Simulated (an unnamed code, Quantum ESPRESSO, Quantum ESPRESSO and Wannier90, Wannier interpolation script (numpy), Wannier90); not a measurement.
# Spin Hall response of CdAg

How well does CdAg turn a charge current into a spin current?

Program: Quantum ESPRESSO and Wannier90. Level of theory: PBE, plane waves, spinors with spin–orbit coupling; Wannier interpolation. Results are calculated unless marked as measured.

Most raw output is cut from this account.

### 1. The structure

It takes space group Cmmm (No. 65, orthorhombic). The conventional cell has a = 3.361 Å, b = 4.799 Å, c = 4.693 Å, α = 90.00°, β = 90.00°, γ = 90.00°. Cd has 4 Ag at 2.89 Å and 4 Cd at 2.93 Å nearest. Nearest to Ag lie 4 Cd at 2.89 Å and 4 Ag at 2.93 Å. Farther neighbours are not listed.

Coordinates:

```cif
data_structure
_symmetry_space_group_name_H-M 'Cmmm'
_symmetry_Int_Tables_number 65
_cell_length_a 3.3612
_cell_length_b 4.7986
_cell_length_c 4.6934
_cell_angle_alpha 90.000
_cell_angle_beta 90.000
_cell_angle_gamma 90.000
_cell_volume 75.70
loop_
_atom_site_label
_atom_site_type_symbol
_atom_site_symmetry_multiplicity
_atom_site_Wyckoff_symbol
_atom_site_fract_x
_atom_site_fract_y
_atom_site_fract_z
_atom_site_occupancy
Cd1 Cd 2 c 0.50000 0.00000 0.50000 1
Ag1 Ag 2 a 0.00000 0.00000 0.00000 1
```

The cell is taken from the Materials Project. The cell comes from a database of computed structures and need not be a phase that has been made.

### 2. SCF on spinors

A spin Hall current needs spin–orbit coupling here, so the states are spinors from the start. The run fixes the density and the energy scale for the windows of the Wannier step.

Contents of scf.in:

```
&control
  calculation = 'scf', prefix = 'w', outdir = './tmp', pseudo_dir = './pseudo'
/
&system
  ibrav = 0, nat = 2, ntyp = 2
  ecutwfc = 87
  occupations = 'smearing', smearing = 'fd', degauss = 0.003675
  nbnd = 55
  noncolin = .true., lspinorb = .true.
/
&electrons
  conv_thr = 1e-09, mixing_beta = 0.4, mixing_mode = 'plain', electron_maxstep = 100
/
CELL_PARAMETERS angstrom
 1.68062160 -2.39927887 0.00000000
 1.68062160 2.39927887 0.00000000
 0.00000000 0.00000000 4.69335226
ATOMIC_SPECIES
 Cd 1.0 Cd.upf
 Ag 1.0 Ag.upf
ATOMIC_POSITIONS crystal
 Cd 0.50000000 0.50000000 0.50000000
 Ag 0.00000000 0.00000000 0.00000000
K_POINTS automatic
 8 8 5 0 0 0
```

Launch:

```
$ OMP_NUM_THREADS=1 mpirun -n 2 pw.x -nk 2 -in scf.in > scf.out
```

Elapsed: 2.7 min, on 2 MPI ranks of Arm Neoverse V2, shared host; 5.4 min of CPU time.

Read from the output:

* Fermi energy: 16.67 eV

The run, held to time reversal, converged; its Fermi energy lies at 16.67 eV on this program's zero.

### 3. Reference path

A path that lies mostly off the mesh serves as the test of the interpolation.

Contents of bands.in:

```
&control
  calculation = 'bands', prefix = 'w', outdir = './tmp', pseudo_dir = './pseudo', verbosity = 'low'
/
&system
  ibrav = 0, nat = 2, ntyp = 2
  ecutwfc = 87
  occupations = 'smearing', smearing = 'fd', degauss = 0.003675
  nbnd = 55
  noncolin = .true., lspinorb = .true.
/
&electrons
  conv_thr = 1e-09, mixing_beta = 0.4, mixing_mode = 'plain', electron_maxstep = 100, diago_full_acc = .true.
/
CELL_PARAMETERS angstrom
 1.68062160 -2.39927887 0.00000000
 1.68062160 2.39927887 0.00000000
 0.00000000 0.00000000 4.69335226
ATOMIC_SPECIES
 Cd 1.0 Cd.upf
 Ag 1.0 Ag.upf
ATOMIC_POSITIONS crystal
 Cd 0.50000000 0.50000000 0.50000000
 Ag 0.00000000 0.00000000 0.00000000
K_POINTS crystal_b
6
 0.00000000 0.00000000 0.00000000 10
 -0.50000000 0.50000000 0.00000000 10
 -0.37266437 0.62733563 0.00000000 10
 0.37266437 0.37266437 0.00000000 10
 0.00000000 0.00000000 0.00000000 10
 0.00000000 0.00000000 0.50000000 10
```

Launch:

```
$ OMP_NUM_THREADS=1 mpirun -n 2 pw.x -nk 2 -in bands.in > bands.out
```

Elapsed: 1.7 min, on 2 MPI ranks.

### 4. States on the Wannier mesh

This interface needs every point of a uniform mesh, without symmetry, and many empty states for the outer window.

Contents of nscf.in:

```
&control
  calculation = 'nscf', prefix = 'w', outdir = './tmp', pseudo_dir = './pseudo', verbosity = 'low'
/
&system
  ibrav = 0, nat = 2, ntyp = 2
  ecutwfc = 87
  occupations = 'smearing', smearing = 'fd', degauss = 0.003675
  nbnd = 90
  noncolin = .true., lspinorb = .true.
  nosym = .true., noinv = .true.
/
&electrons
  conv_thr = 1e-09, mixing_beta = 0.4, mixing_mode = 'plain', electron_maxstep = 100, diago_full_acc = .true.
/
CELL_PARAMETERS angstrom
 1.68062160 -2.39927887 0.00000000
 1.68062160 2.39927887 0.00000000
 0.00000000 0.00000000 4.69335226
ATOMIC_SPECIES
 Cd 1.0 Cd.upf
 Ag 1.0 Ag.upf
ATOMIC_POSITIONS crystal
 Cd 0.50000000 0.50000000 0.50000000
 Ag 0.00000000 0.00000000 0.00000000
K_POINTS crystal
75
 0.0000000000 0.0000000000 0.0000000000 0.01333333
 0.0000000000 0.0000000000 0.3333333333 0.01333333
 0.0000000000 0.0000000000 0.6666666667 0.01333333
 ... (the rest of the uniform mesh)
```

Launch:

```
$ OMP_NUM_THREADS=1 mpirun -n 2 pw.x -nk 2 -in nscf.in > nscf.out
```

It took 6.2 min on 2 MPI ranks.

### 5. Overlaps, projections and spin matrices

Overlaps between neighbouring points give spreads and the position operator; the spin matrices serve the spin current.

Contents of pw2wan.in:

```
&inputpp
  outdir = './tmp', prefix = 'w', seedname = 'w'
  write_mmn = .true., write_amn = .true., write_spn = .true., spn_formatted = .true.
/
```

Launch:

```
$ OMP_NUM_THREADS=1 mpirun -n 2 pw2wannier90.x -in pw2wan.in > pw2wannier90.out
```

Elapsed: 66 s, on 2 MPI ranks.

### 6. Wannier90

The subspace is chosen for smoothness across the zone with the frozen states kept; with no localisation steps the functions are the projections of the trial orbitals on that subspace.

Contents of w.win:

```
num_wann = 36
num_bands = 74
exclude_bands = 1-16
dis_win_max = 50.89
dis_froz_max = 19.67
dis_num_iter = 100
dis_conv_tol = 1e-7
dis_mix_ratio = 0.8
num_iter = 0
conv_tol = 1e-6
conv_window = 4
num_print_cycles = 50
guiding_centres = true
spinors = true
spn_formatted = true
write_u_matrices = true
begin projections
f=0.500000,0.500000,0.500000:s;p;d
f=0.000000,0.000000,0.000000:s;p;d
end projections
begin unit_cell_cart
ang
 1.68062160 -2.39927887 0.00000000
 1.68062160 2.39927887 0.00000000
 0.00000000 0.00000000 4.69335226
end unit_cell_cart
begin atoms_frac
Cd 0.50000000 0.50000000 0.50000000
Ag 0.00000000 0.00000000 0.00000000
end atoms_frac
mp_grid = 5 5 3
begin kpoints
 0.0000000000 0.0000000000 0.0000000000
 0.0000000000 0.0000000000 0.3333333333
 0.0000000000 0.0000000000 0.6666666667
 ... (the rest of the uniform mesh)
end kpoints
```

Launch:

```
$ OMP_NUM_THREADS=1 mpirun -n 2 wannier90.x w > wannier90.out
```

This step gave:

| Property | Result |
| --- | --- |
| gauge-invariant spread | 25.72 Å² |
| diagonal spread | 1.15e-4 Å² |
| off-diagonal spread | 18.92 Å² |
| total spread | 44.63 Å² |

### 7. Check of the interpolation

Before any sum the model is held against the path.

Contents of w.win:

```
(the same file with)
geninterp = true
```

Launch:

```
$ OMP_NUM_THREADS=1 postw90.x w > geninterp.out
```

Wannier model against the run's bands. Electronic bands along the path, in eV, zero at the Fermi level; # counts the bands kept:

```csv
point,#9,#10,#11,#12,#13,#14,#15,#16
Γ,-4.30,-4.30,-4.03,-4.03,-1.48,-1.48,1.56,1.56
halfway,-4.53,-4.53,-4.34,-4.34,1.41,1.41,2.34,2.34
Y,-3.45,-3.45,-1.67,-1.67,1.19,1.19,4.98,4.98
halfway,-3.78,-3.78,-1.14,-1.14,1.14,1.14,3.16,3.16
C0,-4.34,-4.34,-0.01,-0.01,0.19,0.19,1.43,1.43
halfway,-3.93,-3.93,-2.62,-2.62,-1.32,-1.32,5.48,5.48
Σ0,-4.34,-4.34,-0.01,-0.01,0.19,0.19,1.43,1.43
halfway,-4.47,-4.47,-3.95,-3.95,2.00,2.00,2.46,2.46
Γ,-4.30,-4.30,-4.03,-4.03,-1.48,-1.48,1.56,1.56
halfway,-4.37,-4.37,-4.08,-4.08,-3.65,-3.65,5.41,5.41
Z,-4.55,-4.55,-4.36,-4.36,-4.10,-4.10,11.30,11.30
```

The same for DFT:

```csv
point,#9,#10,#11,#12,#13,#14,#15,#16
Γ,-4.30,-4.30,-4.03,-4.03,-1.48,-1.48,1.56,1.56
Y,-3.45,-3.45,-1.81,-1.81,1.02,1.02,4.30,4.30
C0,-4.33,-4.33,0.06,0.06,0.24,0.24,1.44,1.44
Σ0,-4.33,-4.33,0.06,0.06,0.24,0.24,1.44,1.44
Γ,-4.30,-4.30,-4.03,-4.03,-1.48,-1.48,1.56,1.56
Z,-4.55,-4.55,-4.36,-4.36,-4.10,-4.10,9.37,9.37
```

Numbers from this step:

| Property | Result |
| --- | --- |
| miss along the path near the Fermi energy, r.m.s. | 0.0699 eV |
| miss along the path near the Fermi energy, largest | 0.1706 eV |

### 8. Berry-phase sums

Now the model is summed over the zone. Several meshes show the convergence; the finer ones use the symmetry of the state to skip equivalent points.

A script takes Wannier90's subspace and gauge as they are, with no iterations of its own, and reads the exact spin matrices. Pairs of states closer than 0.02 eV are damped in the spin and orbital sums (the key broadening serves the optics alone). Meshes are rounded to multiples of the Wannier mesh, and the results are averaged over the point group, which imposes its zeros and equalities. 

Contents of berry.in:

```
seed = w
model = wannier90
reduce_mesh = true
fermi_energy = 16.66979
temperature = 300
threads = 2
electrons = 23
meshes = 20 20 12  40 40 24  55 55 33
outer_window = 6.39 50.89
frozen_window = 6.39 19.67
broadening = 0.2
```

Launch:

```
$ python berry.py berry.in
```

Wall time 43 s (2 threads); peak memory 0.4 GiB.

The model misses the run's bands near the Fermi energy by more than 50 meV r.m.s. or 400 meV, so its sums are not taken as properties.

Read from the output:

```
least singular value of the projections            : 0.2542
miss along the path near the Fermi energy, r.m.s.  : 0.0699 eV
miss along the path near the Fermi energy, largest : 0.1706 eV
```

### 9. Spin Hall conductivity by postw90

postw90 gives one component by its own formula, as a check of size and sign.

Contents of w.win:

```
(the same file with)
berry = true
berry_task = shc
shc_method = qiao
berry_kmesh = 15 15 9
shc_alpha = 2
shc_beta = 3
shc_gamma = 1
kubo_adpt_smr = false
kubo_smr_fixed_en_width = 0.05
fermi_energy_min = 15.6698
fermi_energy_max = 17.6698
fermi_energy_step = 0.1
```

Launch:

```
$ OMP_NUM_THREADS=1 mpirun -n 2 postw90.x w > shc.out
```

T = 0 K, mesh [15, 15, 9]. Spin Hall conductivity, x:yz against shift of the Fermi energy, zero at the Fermi energy typed for the model:

```
shift of the Fermi energy (eV)  spin Hall conductivity, x:yz ((hbar/e) S/cm)
                        -1.000                                          43.8
                        -0.900                                          38.5
                        -0.800                                          38.1
                        -0.700                                          36.6
                        -0.600                                          33.4
                        -0.500                                          32.3
                        -0.400                                          26.9
                        -0.300                                          31.3
                        -0.200                                          31.2
                        -0.100                                          25.6
                         0.000                                          18.9
                         0.100                                          17.9
                         0.200                                          14.6
                         0.300                                           4.7
                         0.400                                          -1.9
                         0.500                                           1.4
                         0.600                                           0.6
                         0.700                                          -9.8
                         0.800                                          -127
                         0.900                                          -131
                         1.000                                          -145
```

The scan is centred on the Fermi energy typed for the model. At zero temperature and on this coarse mesh it is a rough check.

### 10. Summary of results

```yaml
hall_conductivities: none obtained
```

What this shows: No Hall value is taken from this chain: the model missed its limits, as told above.

[Logs and program files are shortened in this print: banners, set-up blocks, solver, clock and traceback lines can be left out without a mark of their own.]

[Logs are printed without paths, hosts, clocks, repeated set-up lines and the standing remarks that a program may print on its own settings, such as how far it seeks lower states.]

[Hosts, paths, dates, database ids (printed as entryN), source tags and the programs' standing remarks are cut or masked in the printed files.]

[Where a cell is said to come from a database of computed structures, the database is the Materials Project.]

[Lattice constants of own cells that a recipe calls measured were typed without a cited source.]

[This study's Quantum ESPRESSO runs used version 7.5.]
